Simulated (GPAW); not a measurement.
# LaCrGe3: which magnetic order is lowest

Aim: find out whether LaCrGe3 carries moments, and which collinear order costs least.

Calculated with GPAW 26.7.0; PBE; plane waves with GPAW's PAW setups, scalar-relativistic.

**Measured values to reproduce.**

“Magnetic fluctuations in the itinerant ferromagnet LaCrGe3 studied by 139La NMR” (2019, arxiv:1906.00249) quotes from earlier work for LaCrGe3, hexagonal BaNiO3-type (earlier literature measurement): moment (ordered Cr moment along c from neutron diffraction) 1.22 μB.

**1. The starting structure**

The structure is hexagonal, space group P6_3/mmc (No. 194). The conventional cell has a = 6.200 Å, b = 6.200 Å, c = 5.766 Å, α = 90.00°, β = 90.00°, γ = 120.00°. Nearest to La lie 12 Ge at 3.11 to 3.25 Å. Cr has 6 Ge at 2.53 Å nearest. Nearest to Ge lie 2 Cr at 2.53 Å and 2 Ge at 2.60 Å and 4 La at 3.11 to 3.25 Å. Farther neighbours are not listed.

**2. Start 1: ferro ++**

The parallel start comes first: it fits the smallest cell, keeps the most symmetry and shows whether parallel moments form.

The input, order1.py:

```python
import json
import numpy as np
from ase import Atoms
from ase.parallel import paropen, parprint
from gpaw import GPAW

atoms = Atoms(['La', 'La', 'Cr', 'Cr', 'Ge', 'Ge', 'Ge', 'Ge', 'Ge', 'Ge'],
    cell=[[6.2004, 0.0, 0.0],
         [-3.1002, 5.36970391, 0.0],
         [0.0, 0.0, 5.766]],
    scaled_positions=[[0.33333333, 0.66666667, 0.75],
         [0.66666667, 0.33333333, 0.25],
         [0.0, 0.0, 0.0],
         [0.0, 0.0, 0.5],
         [0.19335, 0.3867, 0.25],
         [0.80665, 0.19335, 0.75],
         [0.6133, 0.80665, 0.25],
         [0.80665, 0.6133, 0.75],
         [0.19335, 0.80665, 0.25],
         [0.3867, 0.19335, 0.75]],
    pbc=True,
    magmoms=[0.0, 0.0, 2.5, 2.5, 0.0, 0.0, 0.0, 0.0, 0.0, 0.0])
atoms.calc = GPAW(mode={'name': 'pw', 'ecut': 700},
    xc='PBE',
    kpts={'size': (6, 6, 6), 'gamma': True},
    occupations={'name': 'fermi-dirac', 'width': 0.05},
    convergence={'density': 1e-05, 'energy': 1e-05},
    maxiter=200,
    symmetry={'tolerance': 1e-4},
    txt='order1.txt')
e = atoms.get_potential_energy(force_consistent=True)
res = {'free_energy': e, 'energy_sigma0': atoms.get_potential_energy(), 'fermi_energy': atoms.calc.get_fermi_level()}
res['moments'] = atoms.get_magnetic_moments().tolist()
res['total'] = atoms.get_magnetic_moment()
parprint('site moments (muB):', np.round(res['moments'], 3))
parprint(f"total moment: {res['total']:.3f} muB")
parprint(f'free energy: {e:.6f} eV')
atoms.calc.write('order1.gpw')
with paropen('results.json', 'w') as f:
    json.dump(res, f)
```

Run with:

```bash
OMP_NUM_THREADS=1 mpirun -n 4 gpaw python order1.py > order1.log
```

Numbers of over 12 decimals in the logs are rounded to 6 here.

The log of the run:

```text
site moments (muB): [-0.044 -0.044  1.562  1.562 -0.029 -0.029 -0.029 -0.029 -0.029 -0.029]
total moment: 2.740 muB
free energy: -60.047654 eV

--- order1.txt ---
Input parameters:
  mode=PW(ecut=700),
  convergence={'density': 1e-05, 'energy': 1e-05},
  kpts=MonkhorstPack(size=(6, 6, 6), gamma=True),
  maxiter=200,
  occupations=Occupations(name='fermi-dirac', width=0.05),
  symmetry=Symmetry(tolerance=0.0001),
  xc=XC(name='PBE')

Diagonalizing LCAO Hamiltonian
Converting LCAO to pw mode

             La     Ge

               Ge     Ge
          Ge    Ge
          CrGe
                   La

          Cr

Atoms  # Å, Bohr magnetons
|   | symbol |         x |        y |        z |    initial magnetic moments |
|---|--------|-----------|----------|----------|-----------------------------|
| 0 |     La | -0.000000 | 3.579803 | 4.324500 | ( 0.0000,  0.0000,  0.0000) |
| 1 |     La |  3.100200 | 1.789901 | 1.441500 | ( 0.0000,  0.0000,  0.0000) |
| 2 |     Cr |  0.000000 | 0.000000 | 0.000000 | ( 0.0000,  0.0000,  2.5000) |
| 3 |     Cr |  0.000000 | 0.000000 | 2.883000 | ( 0.0000,  0.0000,  2.5000) |
| 4 |     Ge | -0.000000 | 2.076465 | 1.441500 | ( 0.0000,  0.0000,  0.0000) |
| 5 |     Ge |  4.402129 | 1.038232 | 4.324500 | ( 0.0000,  0.0000,  0.0000) |
| 6 |     Ge |  1.301929 | 4.331472 | 1.441500 | ( 0.0000,  0.0000,  0.0000) |
| 7 |     Ge |  3.100200 | 3.293239 | 4.324500 | ( 0.0000,  0.0000,  0.0000) |
| 8 |     Ge | -1.301929 | 4.331472 | 1.441500 | ( 0.0000,  0.0000,  0.0000) |
| 9 |     Ge |  1.798271 | 1.038232 | 4.324500 | ( 0.0000,  0.0000,  0.0000) |

Unit cell  # Å
| periodic |         x |        y |        z |  lengths |     angles |
|----------|-----------|----------|----------|----------|------------|
|      yes |  6.200400 | 0.000000 | 0.000000 | 6.200400 |  90.000000 |
|      yes | -3.100200 | 5.369704 | 0.000000 | 6.200400 |  90.000000 |
|      yes |  0.000000 | 0.000000 | 5.766000 | 5.766000 | 120.000000 |

Number of symmetries: 12

BZ-sampling:
  Number of BZ points: 216
  Number of IBZ points: 34

  Monkhorst-Pack size: [6, 6, 6]
  Monkhorst-Pack shift: [0.083333, 0.083333, 0.083333]

K-points  # in reciprocal-cell coordinates
|     |                                coordinates |     weight |
|-----|--------------------------------------------|------------|
|   0 | (  0.00000000,   0.00000000,   0.00000000) | 0.00462963 |
|   1 | (  0.00000000,   0.00000000,   0.16666667) | 0.00925926 |
|   2 | (  0.00000000,   0.00000000,   0.33333333) | 0.00925926 |
|   3 | (  0.00000000,   0.00000000,   0.50000000) | 0.00462963 |
|   4 | (  0.16666667,   0.00000000,  -0.33333333) | 0.02777778 |
|   5 | (  0.16666667,   0.00000000,  -0.16666667) | 0.02777778 |
|   6 | (  0.16666667,   0.00000000,   0.00000000) | 0.02777778 |
|   7 | (  0.16666667,   0.00000000,   0.16666667) | 0.02777778 |
|   8 | (  0.16666667,   0.00000000,   0.33333333) | 0.02777778 |
|   9 | (  0.16666667,   0.00000000,   0.50000000) | 0.02777778 |
| ... |                                            |            |
|  33 | (  0.50000000,   0.50000000,   0.50000000) | 0.01388889 |

Plane wave coefficients: 8137
Cutoff: 700.0 eV

Spin-components: 2 (collinear spins)
Bands:           42
Projectors:      58
Spin-degeneracy: 1
Datatype:        complex128

Parallelization:
  kpt:    4
  domain: 1
  band:   1

Density:
  Valence electrons: 58.0
  Components: 2
  Grid points: [40 40 36]
  Charge: 0.0  # |e|

Potential:
  Grid points: [40 40 36]

species:
  La:
    name:    Lanthanum
    Z:       57.0
    valence: 11
    core:    46
    charge:  0.0  # [|e|]
    compensation charges:
      type: gauss
      rc: 0.35  # [Å]
      lmax: 2
    cutoffs:
      filter: 1.17  # [Å]
      core: 2.19  # [Å]
    projectors
    | kind |    occ | energy [eV] | rcut [Å] |
    |------|--------|-------------|----------|
    |   5s |  2.000 |     -38.923 |    1.164 |
    |   6s |  2.000 |      -3.679 |    1.164 |
    |   5p |  6.000 |     -22.400 |    1.164 |
    |   6p |  0.000 |      -1.352 |    1.164 |
    |   5d |  1.000 |      -3.090 |    1.164 |
    |   4f |  0.000 |      -4.340 |    1.164 |
    |    d |        |      24.122 |    1.164 |
    |    f |        |      22.872 |    1.164 |

    Using partial waves for La as LCAO basis

  Cr:
    name:    Chromium
    Z:       24.0
    valence: 6
    core:    18
    charge:  0.0  # [|e|]
    compensation charges:
      type: gauss
      rc: 0.35  # [Å]
      lmax: 2
    cutoffs:
      filter: 2.14  # [Å]
      core: 3.04  # [Å]
    projectors
    | kind |    occ | energy [eV] | rcut [Å] |
    |------|--------|-------------|----------|
    |   4s |  1.000 |      -4.007 |    1.164 |
    |   4p |  0.000 |      -0.989 |    1.217 |
    |   3d |  5.000 |      -2.913 |    1.111 |
    |    s |        |      23.205 |    1.164 |
    |    p |        |      26.223 |    1.217 |
    |    d |        |      24.299 |    1.111 |

    Using partial waves for Cr as LCAO basis

  Ge:
    name:    Germanium
    Z:       32.0
    valence: 4
    core:    28
    charge:  0.0  # [|e|]
    compensation charges:
      type: gauss
      rc: 0.32  # [Å]
      lmax: 2
    cutoffs:
      filter: 1.77  # [Å]
      core: 3.42  # [Å]
    projectors
    | kind |    occ | energy [eV] | rcut [Å] |
    |------|--------|-------------|----------|
    |   4s |  2.000 |     -11.726 |    1.005 |
    |   4p |  2.000 |      -3.896 |    1.005 |
    |    s |        |      15.485 |    1.005 |
    |    p |        |      23.315 |    1.005 |
    |    d |        |       0.000 |    1.005 |

    Using partial waves for Ge as LCAO basis

Reference energy: -861976.827457  # eV

eigensolver:
  PPCG
  Converge bands: occupied
  niter=2

density mixing:
  MSR1-Mixer
  Pratt-step length: 0.05
  Maximum mixing coefficient: 0.75
  Old densities: 10
  SVD Regularization: 0.005
  Good broyden scale: 1.0
  Trust region scale: 1.0
  Backstep threshold: 4.0
  History deletion threshold: 6.0
  Fourier metric: weight=20.0, sigma=0.015

occupation numbers:
  Fermi-Dirac:
    width: 0.0500  # eV

poisson solver:
  ecut: 5600.0  # eV

xc functional:
  name: PBE with 2 nearest neighbor stencil

convergence criteria:
- Maximum integral of absolute [dens]ity change: 1e-05 electrons / valence electron
- Maximum [total energy] change in last 3 cyles: 1e-05 eV / valence electron
- Maximum integral of absolute [eigenst]ate change: 4e-08 eV^2 / valence electron
maximum number of iterations: 200

SCF iterations
|iter     |      energy | eigst |  dens |  magmom |
|---------|-------------|-------|-------|---------|
|iter:   1|       0s |  -65.334367 | +0.59 |       |  +4.9893|
|iter:   2|      12s |  -60.367791 | -0.30 | -0.70 |  +4.8959|
|iter:   3|      23s |  -59.968994 | -0.77 | -0.96 |  +4.7462|
|iter:   4|      35s |  -59.922883 | -1.08 | -1.07 |  +4.2230|
|iter:   5|      47s |  -59.954065 | -1.28 | -1.21 |  +3.6427|
|iter:   6|      58s |  -60.007131 | -1.95 | -1.48 |  +3.2083|
|iter:   7|      70s |  -60.025745 | -2.01 | -1.75 |  +2.8602|
|iter:   8|      82s |  -60.027549 | -2.88 | -2.40 |  +2.8268|
|iter:   9|      93s |  -60.029389 | -3.29 | -2.65 |  +2.7685|
|iter:  10|     105s |  -60.029009 | -3.80 | -2.76 |  +2.7698|
|iter:  11|     117s |  -60.029138c| -4.25 | -3.06 |  +2.7591|
|iter:  12|     128s |  -60.029229c| -4.53 | -3.33 |  +2.7459|
|iter:  13|     140s |  -60.029251c| -5.02 | -3.62 |  +2.7426|
|iter:  14|     152s |  -60.029259c| -5.35 | -3.74 |  +2.7405|
|iter:  15|     163s |  -60.029259c| -5.75 | -3.91 |  +2.7410|
|iter:  16|     175s |  -60.029262c| -6.16 | -4.03 |  +2.7406|
|iter:  17|     187s |  -60.029263c| -6.79 | -4.43 |  +2.7402|
|iter:  18|     198s |  -60.029263c| -7.06 | -4.72 |  +2.7403|
|iter:  19|     205s |  -60.029263c| -7.73c| -5.22c|  +2.7403|

Converged in 19 steps
Energy contributions relative to reference atoms: (reference = -861976.827457)

Energy contributions:
  Kinetic:          74.552345
  Coulomb:         -67.561250
  Zero:             -0.853559
  External:          0.000000
  Xc:              -66.148409
  Entropy:          -0.036781
  Spinorbit:         0.000000
  ----------------------------
  Free energy:     -60.047654
  Extrapolated:    -60.029263

dipole moment: (-15.069838, -26.101725, -14.013483)  # |e|*Ang

Total magnetic moment: (0.000000, 0.000000, 2.740326)

Local magnetic moments
|        x |        y |         z |
|----------|----------|-----------|
| 0.000000 | 0.000000 | -0.043587 |  # La   0
| 0.000000 | 0.000000 | -0.043587 |  # La   1
| 0.000000 | 0.000000 |  1.561960 |  # Cr   2
| 0.000000 | 0.000000 |  1.561940 |  # Cr   3
| 0.000000 | 0.000000 | -0.028832 |  # Ge   4
| 0.000000 | 0.000000 | -0.028832 |  # Ge   5
| 0.000000 | 0.000000 | -0.028832 |  # Ge   6
| 0.000000 | 0.000000 | -0.028832 |  # Ge   7
| 0.000000 | 0.000000 | -0.028832 |  # Ge   8
| 0.000000 | 0.000000 | -0.028832 |  # Ge   9

Fermi level: 10.118
Eigenvalues  # (at kpt = [0.000, 0.000, 0.000])
| band index |      eig [eV] | occ [0-1] |      eig [eV] | occ [0-1] |
|------------|---------------|-----------|---------------|-----------|
|          0 |       -22.624 |     1.000 |       -22.661 |     1.000 |
|        ... |               |           |               |           |
|         21 |         8.261 |     1.000 |         8.243 |     1.000 |
|         22 |         8.261 |     1.000 |         8.243 |     1.000 |
|         23 |         8.291 |     1.000 |         8.264 |     1.000 |
|         24 |         8.291 |     1.000 |         8.264 |     1.000 |
|         25 |         8.358 |     1.000 |         9.165 |     1.000 |
|         26 |         9.042 |     1.000 |        10.023 |     0.870 |
|         27 |         9.042 |     1.000 |        10.023 |     0.870 |
|         28 |         9.439 |     1.000 |        10.269 |     0.047 |
|         29 |         9.440 |     1.000 |        10.920 |     0.000 |
|         30 |        10.323 |     0.016 |        10.922 |     0.000 |
|         31 |        10.323 |     0.016 |        11.095 |     0.000 |
|         32 |        10.333 |     0.013 |        11.499 |     0.000 |
|         33 |        10.837 |     0.000 |        11.499 |     0.000 |
|         34 |        11.130 |     0.000 |        11.739 |     0.000 |
|         35 |        11.131 |     0.000 |        11.740 |     0.000 |
|         36 |        11.180 |     0.000 |        11.743 |     0.000 |
|        ... |               |           |               |           |
|         41 |        12.328 |     0.000 |        12.569 |     0.000 |

No gap
No difference between direct/indirect transitions
```

Wall time 3.8 min (4 MPI ranks of Arm Neoverse V1, shared host); peak memory 1.8 GiB; 15 min of CPU time.

Spin moment in the augmentation sphere by atom:

```csv
atom,spin moment in the augmentation sphere (μB)
La1,-0.04
La2,-0.04
Cr3,1.56
Cr4,1.56
Ge5,-0.03
Ge6,-0.03
Ge7,-0.03
Ge8,-0.03
Ge9,-0.03
Ge10,-0.03
```

This step gave:

| Quantity | Value |
| --- | --- |
| magnetization | 2.740 μB |
| final state | ferromagnetic |

After 19 cycles the largest moment stands at 1.56 μB.

[end of part 1 of 2]

[Logs and program files are shortened in this print: banners, set-up blocks, solver, clock and traceback lines can be left out without a mark of their own.]

[Logs are printed without paths, hosts, clocks, repeated set-up lines and the standing remarks that a program may print on its own settings, such as how far it seeks lower states.]

[Hosts, paths, dates, database ids (printed as entryN), source tags and the programs' standing remarks are cut or masked in the printed files.]

[Where a cell is said to come from a database of computed structures, the database is the Materials Project.]
